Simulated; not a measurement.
# Angle-resolved view of bilayer PtTeSe, part 3 of 4

Aim: the bands that angle-resolved photoemission would see on bilayer PtTeSe, and the vacuum level.

DFT, PBEsol, plane-wave PAW, default files, scalar-relativistic (the session's first sound run).

So far, work function, upper face (eV): step 2 (relaxation) 4.15.

### 3. Bands by layer (continued)

This run's widths, added to any smearing of the DOS itself: Gaussian 0.2 eV, Lorentzian 0.05 eV plus 0.08 an eV of depth. Table of intensity by binding energy, zero at the Fermi level; values in % of the maximum within 13 eV:

| binding energy (eV) | 21.2 eV | 100 eV | 1486.7 eV | 9251.7 eV |
| --- | --- | --- | --- | --- |
| -1.0 | 1.53 | 0.953 | 1.17 | 1.27 |
| -0.5 | 2.21 | 1.27 | 1.60 | 1.71 |
| 0.0 | 11.9 | 5.64 | 6.98 | 7.11 |
| 0.5 | 29.9 | 7.43 | 14.7 | 15.1 |
| 1.0 | 46.0 | 11.9 | 24.1 | 24.6 |
| 1.5 | 78.7 | 25.4 | 41.7 | 41.6 |
| 2.0 | 81.5 | 34.8 | 48.8 | 48.5 |
| 2.5 | 83.2 | 46.7 | 56.1 | 55.9 |
| 3.0 | 84.3 | 61.7 | 72.0 | 74.2 |
| 3.5 | 97.4 | 99.0 | 97.3 | 96.1 |
| 4.0 | 84.9 | 77.5 | 83.8 | 83.8 |
| 4.5 | 93.8 | 79.6 | 85.1 | 85.5 |
| 5.0 | 81.8 | 61.1 | 67.9 | 69.6 |
| 5.5 | 92.3 | 63.5 | 75.8 | 77.6 |
| 6.0 | 87.7 | 60.4 | 66.2 | 65.8 |
| 6.5 | 64.6 | 36.9 | 43.2 | 44.3 |
| 7.0 | 42.8 | 20.9 | 27.0 | 29.5 |
| 7.5 | 18.6 | 9.49 | 12.0 | 13.6 |
| 8.0 | 7.56 | 4.59 | 5.61 | 6.70 |
| 8.5 | 4.22 | 3.07 | 3.68 | 4.85 |
| 9.0 | 2.80 | 2.50 | 2.98 | 4.42 |
| 9.5 | 2.03 | 2.39 | 2.83 | 4.75 |
| 10.0 | 1.55 | 2.65 | 3.12 | 5.90 |
| 10.5 | 1.24 | 3.55 | 4.10 | 8.55 |
| 11.0 | 1.01 | 6.02 | 6.78 | 15.1 |
| 11.5 | - | 13.2 | 14.4 | 33.6 |
| 12.0 | - | 21.6 | 24.5 | 58.2 |
| 12.5 | - | 16.3 | 20.0 | 47.8 |
| 13.0 | - | 10.6 | 15.8 | 38.1 |
| 13.5 | - | 9.51 | 15.6 | 37.1 |
| 14.0 | - | 10.8 | 15.9 | 36.1 |
| 14.5 | - | 8.81 | 12.4 | 27.7 |
| 15.0 | - | 5.63 | 7.80 | 17.5 |
| 15.5 | - | 3.24 | 4.47 | 10.0 |
| 16.0 | - | 1.93 | 2.65 | 5.87 |
| 16.5 | - | 1.30 | 1.77 | 3.86 |
| 17.0 | - | 0.954 | 1.29 | 2.77 |

Maxima picked by a test of local sharpness, so broad peaks and shoulders can be missing; peaks within 0.45 eV of a curve's cut are left out. Valence peaks, by row:

```
photon energy (eV)  binding energy (eV)  height (% of the maximum within 13 eV)  main shell  its share (%)
              21.2                  5.7                                   95.99       Pt 5d          47.52
              21.2                  4.3                                   98.78       Pt 5d           61.6
              21.2                  3.4                                     100       Pt 5d          68.52
              21.2                  2.6                                    84.3       Pt 5d          37.86
              21.2                 1.75                                   90.25       Te 5p          41.01
               100                   14                                   10.79       Se 4s          63.18
               100                12.05                                   21.71       Te 5s          71.17
               100                  5.7                                   66.61       Pt 5d          92.44
               100                 4.25                                    86.7       Pt 5d          95.29
               100                 3.45                                     100       Pt 5d          96.04
               100                  0.1                                   7.108       Pt 5d          84.12
              1487                 13.9                                   16.03       Se 4s          69.98
              1487                12.05                                   24.78       Te 5s          64.86
              1487                 5.65                                   77.99       Pt 5d          76.24
              1487                 4.25                                   94.09       Pt 5d          84.23
              1487                  3.4                                     100       Pt 5d          87.57
              1487                  1.8                                   50.14       Pt 5d          54.17
              9252                12.05                                   58.95       Te 5s           74.7
              9252                  5.6                                   79.17       Pt 5d           71.9
              9252                 4.25                                   94.46       Pt 5d          80.04
              9252                  3.4                                     100       Pt 5d          82.85
              9252                 1.85                                   49.92       Pt 5d          53.24
```

From the Fermi level. Table of planar mean, electrostatic potential by z:

z (Å), planar mean, electrostatic potential (eV) and a bar from the least value:
```
      0.0        4.6 #############################
      0.5        4.8 ##############################
      1.0        5.0 ##############################
      1.5        5.1 ##############################
      2.0        5.1 ##############################
      2.5        5.1 ##############################
      3.0        5.1 ##############################
      3.5        5.1 ##############################
      4.0        5.1 ##############################
      4.5        5.1 ##############################
      5.0        5.1 ##############################
      5.5        5.0 ##############################
      6.0        4.8 ##############################
      6.5        4.0 ############################
      7.0        0.3 ######################
      7.5       -2.6 #################
      8.0       -4.4 ##############
      8.5       -9.6 #####
      9.0      -12.6 
      9.5      -10.7 ###
     10.0       -4.1 ##############
     10.5       -0.4 #####################
     11.0       -2.9 ################
     11.5        0.4 ######################
     12.0       -1.9 ##################
     12.5       -3.6 ###############
     13.0       -6.3 ###########
     13.5      -11.5 ##
     14.0      -12.4 
     14.5       -8.8 ######
     15.0       -2.5 #################
     15.5       -0.9 ####################
     16.0       -2.4 #################
     16.5        2.1 #########################
     17.0        3.6 ############################
     17.5        4.0 ############################
     18.0        4.1 ############################
     18.5        4.1 ############################
     19.0        4.1 ############################
     19.5        4.1 ############################
     20.0        4.1 ############################
     20.5        4.1 ############################
     21.0        4.1 ############################
     21.5        4.1 ############################
     22.0        4.2 #############################
     22.5        4.4 #############################
```

Shapes are the site's partial DOS without matrix elements, which overweights lines from ligand s bands. The intensity by emission energy less the core level's binding energy, zero at the Fermi level; read off at these points; values in % of the unpolarised maximum:

```
emission energy less the core level's binding energy (eV)  Pt L-beta5  Se K-beta valence  Se K-beta valence, E along x  Se K-beta valence, E along y  Se K-beta valence, E along z  Se L3-N1
                                                    -17.0        6.86               2.70                          2.62                          2.62                          2.84      13.5
                                                    -16.0        8.25               3.38                          3.25                          3.25                          3.65      26.8
                                                    -15.0        10.0               4.39                          4.13                          4.13                          4.90      59.2
                                                    -14.0        12.2               5.72                          5.25                          5.25                          6.67      97.5
                                                    -13.0        14.8               7.27                          6.63                          6.63                          8.54      84.2
                                                    -12.0        17.8               8.80                          8.34                          8.34                          9.70      47.8
                                                    -11.0        21.7               10.4                          10.3                          10.3                          10.5      22.7
                                                    -10.0        27.3               13.6                          14.0                          14.0                          12.9      11.9
                                                     -9.0        35.8               20.6                          21.5                          21.5                          18.8      7.62
                                                     -8.0        48.4               35.4                          37.3                          37.3                          31.5      6.14
                                                     -7.0        65.0               60.4                          64.1                          64.1                          53.0      7.07
                                                     -6.0        82.6               82.2                          87.9                          87.9                          70.9      8.98
                                                     -5.0        95.9               88.9                          91.9                          91.9                          82.8      11.1
                                                     -4.2       100.0               87.9                          89.0                          89.0                          85.6      10.6
                                                     -4.0        99.8               87.5                          88.5                          88.5                          85.5      9.92
                                                     -3.0        92.3               91.9                          91.6                          91.6                          92.6      8.05
                                                     -2.3        81.8               98.8                          95.1                          95.1                           106      6.28
                                                     -2.0        76.5              100.0                          94.6                          94.6                           110      5.72
                                                     -1.0        58.6               84.9                          76.5                          76.5                           101      3.79
                                                      0.0        42.9               49.9                          44.0                          44.0                          61.0      2.40
                                                      1.0        31.2               26.0                          23.3                          23.3                          30.9      1.29
```

The broadened DOS, unweighted empty DOS by E, zero at the Fermi level; read off at these points:

```
E (eV)  broadened DOS, unweighted empty DOS (states/eV/cell)
 -0.93                                                1.5e-5
 -0.72                                                6.5e-4
 -0.42                                                0.0430
 -0.23                                                 0.288
 -0.03                                                  1.02
  0.17                                                  2.07
  0.47                                                  3.00
  0.68                                                  3.52
  0.88                                                  3.82
  1.18                                                  3.29
  1.38                                                  3.55
  1.57                                                  4.14
  1.68                                                  4.30
  1.77                                                  4.28
  2.08                                                  3.10
  2.27                                                  1.79
  2.48                                                 0.730
  2.77                                                 0.123
  2.98                                                 0.159
  3.17                                                 0.398
  3.38                                                 0.853
  3.67                                                  2.24
  3.88                                                  3.28
```

Recipe: projected DOS times atomic cross section and asymmetry factor (linear light, 0° from the polarisation), occupied states only, Fermi edge at 300 K, a Lorentzian width of 0.05 eV growing by 0.08 eV per eV of binding energy, and a resolution of 0.2 eV. Each atom is damped by exp[−depth/(λ cos θ)], θ = 60° from the normal, λ from the universal curve. Curves are cut 10 eV under the photon energy, above any shell that the free atom's threshold puts out of reach, or at the lower edge of the window: 11.2 eV at 21.2 eV, 17.1 eV at 100 eV, 17.1 eV at 1486.7 eV and 17.1 eV at 9251.7 eV. A star in tables and legends marks shells that hold the states left over by the projection (1.1 % of the filled ones), a stand-in for orbitals that the files don't project on. Matrix elements of the solid and inelastic losses aren't modelled, nor non-dipole terms, which matter above 3 keV.

Share of each shell in the spectrum's area (%), by photon energy:

| shell | 21.2 eV | 100 eV | 1486.7 eV | 9251.7 eV |
| --- | --- | --- | --- | --- |
| Te 5s | 0.0 | 8.5 | 7.5 | 16.8 |
| Te 5p | 29.6 | 2.9 | 10.9 | 11.4 |
| Pt 6s | 0.1 | 0.4 | 0.9 | 2.9 |
| Pt 5d | 43.3 | 81.0 | 63.5 | 49.2 |
| Se 4s | 0.0 | 5.0 | 7.5 | 14.9 |
| Se 4p | 26.9 | 2.1 | 9.6 | 4.6 |

Cross sections used, in Mb an electron:

| shell | 21.2 eV | 100 eV | 1486.7 eV | 9251.7 eV |
| --- | --- | --- | --- | --- |
| Te 5s | 0.034 | 0.042 | 8.4e-4 | 2.5e-5 |
| Te 5p | 1.4 | 0.020 | 6.2e-4 | 9.8e-6 |
| Pt 6s | 0.067 | 0.0087 | 2.6e-4 | 1.1e-5 |
| Pt 5d | 3.6 | 0.15 | 0.0022 | 2.2e-5 |
| Se 4s | - | 0.065 | 0.0011 | 2.4e-5 |
| Se 4p | 2.0 | 0.027 | 6.9e-4 | 4.9e-6 |

Regions along c: top from 13.2 to 19.3 Å, middle from 9.8 to 13.2 Å, bottom from 3.7 to 9.8 Å.

States with weight above 0.08 nearest the zero at K of the zone, within the window kept, -7.5 to 1.9 eV (levels that the program groups as degenerate share a row):

```csv
E (eV),"weight, total","weight, top","weight, middle","weight, bottom"
-3.80,1.00,0.60,0.20,0.20
-3.42,1.00,0.13,0.17,0.70
-2.55,1.00,0.19,0.43,0.38
-2.51,1.00,0.52,0.15,0.33
-2.43,1.00,0.60,0.22,0.18
-1.93,1.00,0.41,0.20,0.38
-1.73,1.00,0.12,0.10,0.78
-0.23,1.00,0.68,0.18,0.14
0.69,1.00,0.26,0.20,0.53
1.49,1.00,0.19,0.36,0.45
```

States with weight above 0.08 nearest the zero at Γ of the zone, within the window kept, -7.5 to 1.9 eV (levels that the program groups as degenerate share a row):

```
E (eV)  weight, total  weight, top  weight, middle  weight, bottom
 -5.37           1.00         0.32            0.21            0.47
 -4.01           2.00         1.70            0.29            0.01
 -3.82           2.00         0.01            0.21            1.77
 -2.67           1.00         0.51            0.34            0.15
 -2.50           1.00         0.48            0.28            0.25
 -1.55           1.00         0.10            0.17            0.72
 -1.25           2.00         0.72            1.10            0.18
 -0.60           2.00         0.23            0.68            1.09
  0.12           1.00         0.23            0.48            0.28
  1.60           2.00         1.08            0.49            0.44
```

States with weight above 0.08 nearest the zero at M of the zone, within the window kept, -7.5 to 1.9 eV (levels that the program groups as degenerate share a row):

| E (eV) | weight, total | weight, top | weight, middle | weight, bottom |
| --- | --- | --- | --- | --- |
| -3.42 | 1.00 | 0.12 | 0.17 | 0.72 |
| -3.24 | 1.00 | 0.39 | 0.13 | 0.49 |
| -3.22 | 1.00 | 0.31 | 0.26 | 0.42 |
| -3.14 | 1.00 | 0.47 | 0.10 | 0.43 |
| -2.66 | 1.00 | 0.14 | 0.15 | 0.70 |
| -2.50 | 1.00 | 0.20 | 0.30 | 0.49 |
| -1.50 | 1.00 | 0.20 | 0.44 | 0.35 |
| 0.83 | 1.00 | 0.53 | 0.24 | 0.23 |
| 1.07 | 1.00 | 0.47 | 0.30 | 0.23 |
| 1.77 | 1.00 | 0.27 | 0.20 | 0.54 |

The largest force component on a free atom is 0.133 eV/Å. The relaxation held a dispersion term that this run leaves out, so the two needn't agree; the term doesn't enter the levels. At the Fermi level the DOS is 1.29 states/eV a cell, and on the broadened curves Te 5p holds 35 % of the total there.

Cost of the run (SCF, states at listed k-points, fields at the nuclei and DOS, PBEsol, TePtSe, 6 atoms, k-mesh 12×12×1, cutoff 420 eV): 28 s of wall time on 4 threads of Arm Neoverse V2, shared host.

(Part 3 of 4 ends here.)

[Logs are printed without paths, hosts, clocks, repeated set-up lines and the standing remarks that a program may print on its own settings, such as how far it seeks lower states.]

[Hosts, paths, dates, database ids (printed as entryN), source tags and the programs' standing remarks are cut or masked in the printed files.]

[Maps of the electrostatic potential energy from the program leave out the sawtooth potential of an applied field or a dipole correction, so their vacuum need not be flat; work functions include it.]
